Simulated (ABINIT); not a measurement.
Planning a run of ABINIT 10.8.3 on Mg2Si (Fm-3m). The input:

```
acell 3*1.0 Angstrom
rprim 
  -0.000000000000 3.175000000000 3.175000000000
  3.175000000000 -0.000000000000 3.175000000000
  3.175000000000 3.175000000000 -0.000000000000
ntypat 2
znucl 12 14
natom 3
typat 1 1 2
xred 
  0.250000000000 0.250000000000 0.250000000000
  0.750000000000 0.750000000000 0.750000000000
  0.000000000000 0.000000000000 0.000000000000
pp_dirpath "pseudos"
pseudos "Mg.upf, Si.upf"
ecut 38
ngkpt 4 4 4
nshiftk 1
shiftk 0 0 0
kptopt 1
chksymbreak 0
istwfk *1
occopt 1
irdwfk 1
optdriver 3
nband 203
ecuteps 8.3
inclvkb 2
awtr 1
symchi 1
irdqps 1
gwcalctyp 28
nqptdm 7
qptdm 
  0.2500000000 0.0000000000 0.0000000000
  0.5000000000 0.0000000000 0.0000000000
  0.2500000000 0.2500000000 0.0000000000
  0.5000000000 0.2500000000 0.0000000000
  -0.2500000000 0.2500000000 0.0000000000
  0.5000000000 0.5000000000 0.0000000000
  -0.2500000000 0.5000000000 0.2500000000
indata_prefix "in"
outdata_prefix "out"
tmpdata_prefix "tmp"
```

```sh
OMP_NUM_THREADS=1 mpirun -n 4 abinit run.abi > log; mrgscr < mrgscr.stdin
```

Q: Estimate wall time and host memory on 4 MPI ranks of Arm Neoverse V2, shared host.

It took 2 min; on shared hardware allow 60 s to 4 min. Peak host memory was 1.9 GiB.

[Paths, hosts, dates, memory and timing lines, banners, echoed tables and standing remarks are left out of the program output.]

[Logs are printed without paths, hosts, clocks, repeated set-up lines and the standing remarks that a program may print on its own settings, such as how far it seeks lower states.]

[Runs of the session that timed out or met a known fault of the program may be left out.]

[Hosts, paths, dates, database ids (printed as entryN), source tags and the programs' standing remarks are cut or masked in the printed files.]

[G0W0 gaps are taken among the corrected bands and points alone; a level outside them can change the order at an edge.]

[Where the unnamed code stands beside ABINIT at settings called matched, ABINIT's density can come from a denser mesh and the files from another edition; pairs whose starting gaps differed by over 0.03 eV were left out, so agreement reads better than it is.]
